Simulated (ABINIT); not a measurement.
**Quasiparticle gap of LiTaO3 (R3c) in ABINIT**

Wanted: ground state, empty states, screening and self-energy for LiTaO3 (R3c).

Calculated with ABINIT 10.8.3; PBE and many-body steps on it, plane waves.

Report form: the programs' logs are mostly left out.

## Step 1: Starting point

The structure is trigonal, space group R3c (No. 161). The conventional cell has a = 5.154 Å, b = 5.154 Å, c = 13.783 Å, α = 90.00°, β = 90.00°, γ = 120.00°. Nearest to Li lie 6 O at 2.04 to 2.31 Å. Ta has 6 O at 1.91 to 2.07 Å nearest. O has 2 Ta at 1.91 to 2.07 Å and 2 Li at 2.04 to 2.31 Å nearest. Farther neighbours and most contacts between anions are not listed.

The cell and positions come from the Crystallography Open Database and are kept as given unless a step says otherwise. Spin-orbit coupling is left out unless a step names it.

## Step 2: Ground state

This step: ABINIT 10.8.3; DFT, PBE, plane waves, norm-conserving pseudopotentials.

The ground-state density comes first.

The input, run.abi:

```
acell 3*1.0 Angstrom
rprim 
  2.576999999999 1.487831643701 4.594333333300
  -2.576999999999 1.487831643701 4.594333333300
  -0.000000000000 -2.975663287402 4.594333333300
ntypat 3
znucl 3 73 8
natom 10
typat 1 1 2 2 3 3 3 3 3 3
xred 
  0.280800000000 0.280800000000 0.280800000000
  0.780800000000 0.780800000000 0.780800000000
  0.000900000000 0.000900000000 0.000900000000
  0.500900000000 0.500900000000 0.500900000000
  0.119270000000 0.363700000000 0.726430000000
  0.726430000000 0.119270000000 0.363700000000
  0.363700000000 0.726430000000 0.119270000000
  0.226430000000 0.863700000000 0.619270000000
  0.863700000000 0.619270000000 0.226430000000
  0.619270000000 0.226430000000 0.863700000000
pp_dirpath "pseudos"
pseudos "Li.upf, Ta.upf, O.upf"
ecut 36
ngkpt 6 6 6
nshiftk 1
shiftk 0 0 0
kptopt 1
chksymbreak 0
nband 43
occopt 1
tolvrs 1e-10
nstep 60
prtwf 0
indata_prefix "in"
outdata_prefix "out"
tmpdata_prefix "tmp"
```

On the command line:

```sh
$ OMP_NUM_THREADS=1 mpirun -n 8 abinit run.abi > log
```

It took 84 s on 8 MPI ranks of Arm Neoverse V2, shared host; peak memory 1.1 GiB; 11 min of CPU time.

Numbers from this step:

```yaml
total_energy: -6649.4059 eV
gap: 3.930 eV
k_of_the_valence_top: 0.1667, 0.1667, 0.1667
k_of_the_conduction_bottom: 0, 0, 0
least_direct_gap: 3.950 eV
pressure: 2.939 GPa
```

The gap is indirect, with the least direct gap 0.02 eV higher.

The cutoff was set for levels, not for stress, so the pressure can be off by some GPa.

## Step 3: Bands along the symmetry lines

Levels along a band path, at the cheap level, show where the edges lie and whether the meshes to come will hold them.

Changes to run.abi since step 2:

```diff
@@ -23,12 +23,45 @@
 ecut 36
-ngkpt 6 6 6
-nshiftk 1
-shiftk 0 0 0
-kptopt 1
-chksymbreak 0
-nband 43
-occopt 1
-tolvrs 1e-10
-nstep 60
+iscf -2
+irdden 1
+kptopt 0
+nkpt 31
+kpt 
+  0.00000000 0.00000000 0.00000000
+  -0.12500000 -0.12500000 -0.12500000
+  -0.25000000 -0.25000000 -0.25000000
+  -0.37500000 -0.37500000 -0.37500000
+  -0.50000000 -0.50000000 -0.50000000
+  -0.50000000 -0.43414546 -0.56585454
+  -0.50000000 -0.36829091 -0.63170909
+  -0.50000000 -0.30243636 -0.69756363
+  -0.50000000 -0.23658182 -0.76341818
+  -0.23658182 0.23658182 -0.50000000
+  -0.17743636 0.17743636 -0.50000000
+  -0.11829091 0.11829091 -0.50000000
+  -0.05914546 0.05914546 -0.50000000
+  0.00000000 0.00000000 -0.50000000
+  0.00000000 0.00000000 -0.37500000
+  0.00000000 0.00000000 -0.25000000
+  0.00000000 0.00000000 -0.12500000
+  0.00000000 0.00000000 0.00000000
+  0.00000000 0.09207273 -0.09207273
+  0.00000000 0.18414546 -0.18414546
+  0.00000000 0.27621818 -0.27621818
+  -0.00000000 0.36829091 -0.36829091
+  -0.36829091 0.00000000 -0.63170909
+  -0.40121818 0.00000000 -0.59878182
+  -0.43414546 0.00000000 -0.56585454
+  -0.46707273 0.00000000 -0.53292727
+  -0.50000000 0.00000000 -0.50000000
+  -0.37500000 0.00000000 -0.37500000
+  -0.25000000 0.00000000 -0.25000000
+  -0.12500000 0.00000000 -0.12500000
+  0.00000000 0.00000000 0.00000000
+istwfk *1
+nband 48
+nbdbuf 9
+tolwfr 1e-07
+nstep 50
 prtwf 0
+prtvol 0
 indata_prefix "in"
```

Wall time 30 s (8 MPI ranks); peak memory 0.81 GiB; 4 min of CPU time.

This step gave:

```
gap                        : 3.931 eV
k of the valence top       : -0.125, -0.125, -0.125
k of the conduction bottom : 0, 0, 0
least direct gap           : 3.950 eV
```

The gap is 3.931 eV, +0.002 eV from the run before at this level.

The electronic bands at the labelled points (eV, zero at the top of the highest filled band):

```csv
point,band 31,band 32,band 33,band 34,band 35,band 36,band 37,band 38
Γ,-0.49,-0.37,-0.02,-0.02,3.93,3.93,4.27,5.96
halfway,-0.52,-0.52,-0.02,-0.02,4.53,4.53,4.58,6.07
T,-0.29,-0.29,-0.29,-0.29,5.29,5.29,5.57,5.57
halfway,-0.57,-0.57,-0.28,-0.28,4.87,4.87,5.45,5.45
H2,-0.69,-0.69,-0.30,-0.30,4.48,4.48,5.32,5.32
jump to H0,-0.69,-0.69,-0.30,-0.30,4.48,4.48,5.32,5.32
halfway,-0.47,-0.47,-0.21,-0.21,4.47,4.47,5.39,5.39
L,-0.35,-0.35,-0.24,-0.24,4.71,4.71,5.37,5.37
halfway,-0.41,-0.35,-0.18,-0.07,4.20,4.24,4.64,5.87
Γ,-0.49,-0.37,-0.02,-0.02,3.93,3.93,4.27,5.96
halfway,-0.45,-0.34,-0.29,-0.03,4.25,4.53,4.66,5.57
S0,-0.82,-0.51,-0.43,-0.15,4.12,4.65,5.30,5.36
jump to S2,-0.82,-0.51,-0.43,-0.15,4.12,4.65,5.30,5.36
halfway,-0.84,-0.64,-0.41,-0.20,4.00,4.63,5.26,5.32
F,-0.87,-0.57,-0.44,-0.25,3.99,4.63,5.22,5.29
halfway,-0.56,-0.40,-0.21,-0.10,4.01,4.64,4.81,5.42
Γ,-0.49,-0.37,-0.02,-0.02,3.93,3.93,4.27,5.96
```

## Step 4: Empty states on the mesh, 2×2×2 mesh, 569 bands

The sums over transitions need many empty states on a uniform mesh; this step solves for them.

The input, run.abi:

```
acell 3*1.0 Angstrom
rprim 
  2.576999999999 1.487831643701 4.594333333300
  -2.576999999999 1.487831643701 4.594333333300
  -0.000000000000 -2.975663287402 4.594333333300
ntypat 3
znucl 3 73 8
natom 10
typat 1 1 2 2 3 3 3 3 3 3
xred 
  0.280800000000 0.280800000000 0.280800000000
  0.780800000000 0.780800000000 0.780800000000
  0.000900000000 0.000900000000 0.000900000000
  0.500900000000 0.500900000000 0.500900000000
  0.119270000000 0.363700000000 0.726430000000
  0.726430000000 0.119270000000 0.363700000000
  0.363700000000 0.726430000000 0.119270000000
  0.226430000000 0.863700000000 0.619270000000
  0.863700000000 0.619270000000 0.226430000000
  0.619270000000 0.226430000000 0.863700000000
pp_dirpath "pseudos"
pseudos "Li.upf, Ta.upf, O.upf"
ecut 36
ngkpt 2 2 2
nshiftk 1
shiftk 0 0 0
kptopt 1
chksymbreak 0
iscf -2
irdden 1
istwfk *1
nband 569
nbdbuf 50
tolwfr 1e-09
nstep 60
prtvol 0
indata_prefix "in"
outdata_prefix "out"
tmpdata_prefix "tmp"
```

On the command line:

```sh
$ OMP_NUM_THREADS=2 mpirun -n 4 abinit run.abi > log
```

Wall time 3.6 min (4 MPI ranks); peak memory 0.68 GiB.

This step gave:

* gap: 3.950 eV
* k of the valence top: 0, 0, 0
* k of the conduction bottom: 0, 0, 0
* least direct gap: 3.950 eV
* k points computed: 4
* lowest point of the top converged band, above the valence top: 149.2150 eV

On this mesh the gap is 3.950 eV.

## Step 5: Screening, 2×2×2 mesh, 519 bands, screening to 201.4 eV

The RPA dielectric matrix is built and inverted for each q.

This step: RPA screening on PBE, plane waves, norm-conserving pseudopotentials.

Changes to run.abi since step 4:

```diff
@@ -28,10 +28,11 @@
 chksymbreak 0
-iscf -2
-irdden 1
 istwfk *1
-nband 569
-nbdbuf 50
-tolwfr 1e-09
-nstep 60
-prtvol 0
+occopt 1
+irdwfk 1
+optdriver 3
+nband 519
+ecuteps 7.4
+inclvkb 2
+awtr 1
+symchi 1
 indata_prefix "in"
```

On the command line:

```sh
$ OMP_NUM_THREADS=1 mpirun -n 8 abinit run.abi > log
```

It took 2.8 min on 8 MPI ranks; peak memory 7.1 GiB.

Numbers from this step:

```yaml
eps_infinity_with_local_fields_on_this_mesh_along_the_program_s_q_direction: 5.033
the_same_without_local_fields: 5.490
plasma_frequency: 29.78 eV
plane_waves_in_the_screening_matrix: 683
```

Local fields lower ε∞ by 8 %. On a Γ-centred mesh this coarse the value itself is usually too large, while a short band sum pulls it down.

## Step 6: Self-energy, 2×2×2 mesh, 519 bands, screening to 201.4 eV

The self-energy is evaluated for the states that the input lists, and the levels follow from it, in one-shot runs by the linearised quasiparticle equation.

This step: G0W0 on PBE, plane waves, norm-conserving pseudopotentials.

Changes to run.abi since step 5:

```diff
@@ -31,8 +31,21 @@
 irdwfk 1
-optdriver 3
+optdriver 4
 nband 519
+gwcalctyp 0
+ecutsigx 36
+symsigma 1
+nkptgw 4
+kptgw 
+  0.0000000000 0.0000000000 0.0000000000
+  0.5000000000 0.0000000000 0.0000000000
+  0.5000000000 0.5000000000 0.0000000000
+  0.5000000000 0.5000000000 0.5000000000
+bdgw 
+  33 36
+  33 36
+  33 36
+  31 36
 ecuteps 7.4
-inclvkb 2
-awtr 1
-symchi 1
+irdscr 1
+ppmodel 1
 indata_prefix "in"
```

Run time: 1.8 min. Hardware: 8 MPI ranks; peak memory 5.7 GiB.

This step gave:

```yaml
g0w0_gap_on_the_mesh: 5.471 eV
starting_gap_on_the_mesh: 3.950 eV
k_of_the_valence_top: 0, 0, 0
k_of_the_conduction_bottom: 0, 0, 0
z_at_the_valence_top: 0.782
z_at_the_conduction_bottom: 0.831
least_direct_g0w0_gap_on_the_computed_points: 5.471 eV
```

The gap on the mesh goes from 3.95 eV to 5.47 eV, a correction of +1.52 eV. The start differs from the 3.93 eV found before because the two sample other k points.

Limits: finite bands, cutoff and mesh; no spin-orbit coupling; coarse k mesh. v1 is the top filled band, c1 the lowest empty one. Levels before and after the correction, in eV, zero at the valence-band top of each column:

```csv
,conduction bottom,valence top
Kohn-Sham,3.95,0.00
G0W0,5.47,0.00
```

```csv
,level,energy (eV)
Kohn-Sham,Γ v2-v1,0.000
Kohn-Sham,Γ c1-c2,3.950
G0W0,Γ v2-v1,0.000
G0W0,Γ c1-c2,5.471
```

## Step 7: Where the time went

Times are wall times on the hardware named with each run, good to a factor of about two.

```csv
step,time,share,memory (GiB)
ground state,84 s,14 %,1.1
bands along the symmetry lines,30 s,5 %,0.81
empty states on the mesh,3.6 min,35 %,0.68
screening,2.8 min,28 %,7.1
self-energy,1.8 min,18 %,5.7
```

## Step 8: What came out

* PBE gap: 3.93 eV, indirect (only 20 meV under the direct gap)
* G0W0 gap on the mesh: 5.47 eV
* G0W0 gap over the zone (rigid shift): 5.45 eV
* GW settings: 2×2×2 mesh, 519 bands, screening to 201.4 eV, Godby-Needs plasmon pole
* known limits: not at the basis limit; no spin-orbit coupling; coarse k mesh

What this shows: G0W0 moves the gap on the mesh from 3.95 eV to 5.47 eV (+1.52 eV), with Z of 0.78 and 0.83 at the edges. The mesh misses the band edges by 0.02 eV in all; a rigid shift gives 5.45 eV for the zone. Local fields lower the RPA ε∞ on this mesh from 5.49 to 5.03; a Γ-centred mesh this coarse tends to raise both, most where the direct gap is narrow, while a short band sum lowers them. Bands and cutoff are finite, so the gap is not at the basis limit. The miss can reach some tenths of an eV and take either sign; the mesh is an error of its own. The 2×2×2 mesh is coarse for this cell, which bears on the long-range parts of exchange and screening. The many-body steps are scalar-relativistic: spin-orbit coupling is not in them.

[Paths, hosts, dates, memory and timing lines, banners, echoed tables and standing remarks are left out of the program output.]

[Logs are printed without paths, hosts, clocks, repeated set-up lines and the standing remarks that a program may print on its own settings, such as how far it seeks lower states.]

[Runs of the session that timed out or met a known fault of the program may be left out.]

[Hosts, paths, dates, database ids (printed as entryN), source tags and the programs' standing remarks are cut or masked in the printed files.]

[G0W0 gaps are taken among the corrected bands and points alone; a level outside them can change the order at an edge.]

[Where the unnamed code stands beside ABINIT at settings called matched, ABINIT's density can come from a denser mesh and the files from another edition; pairs whose starting gaps differed by over 0.03 eV were left out, so agreement reads better than it is.]
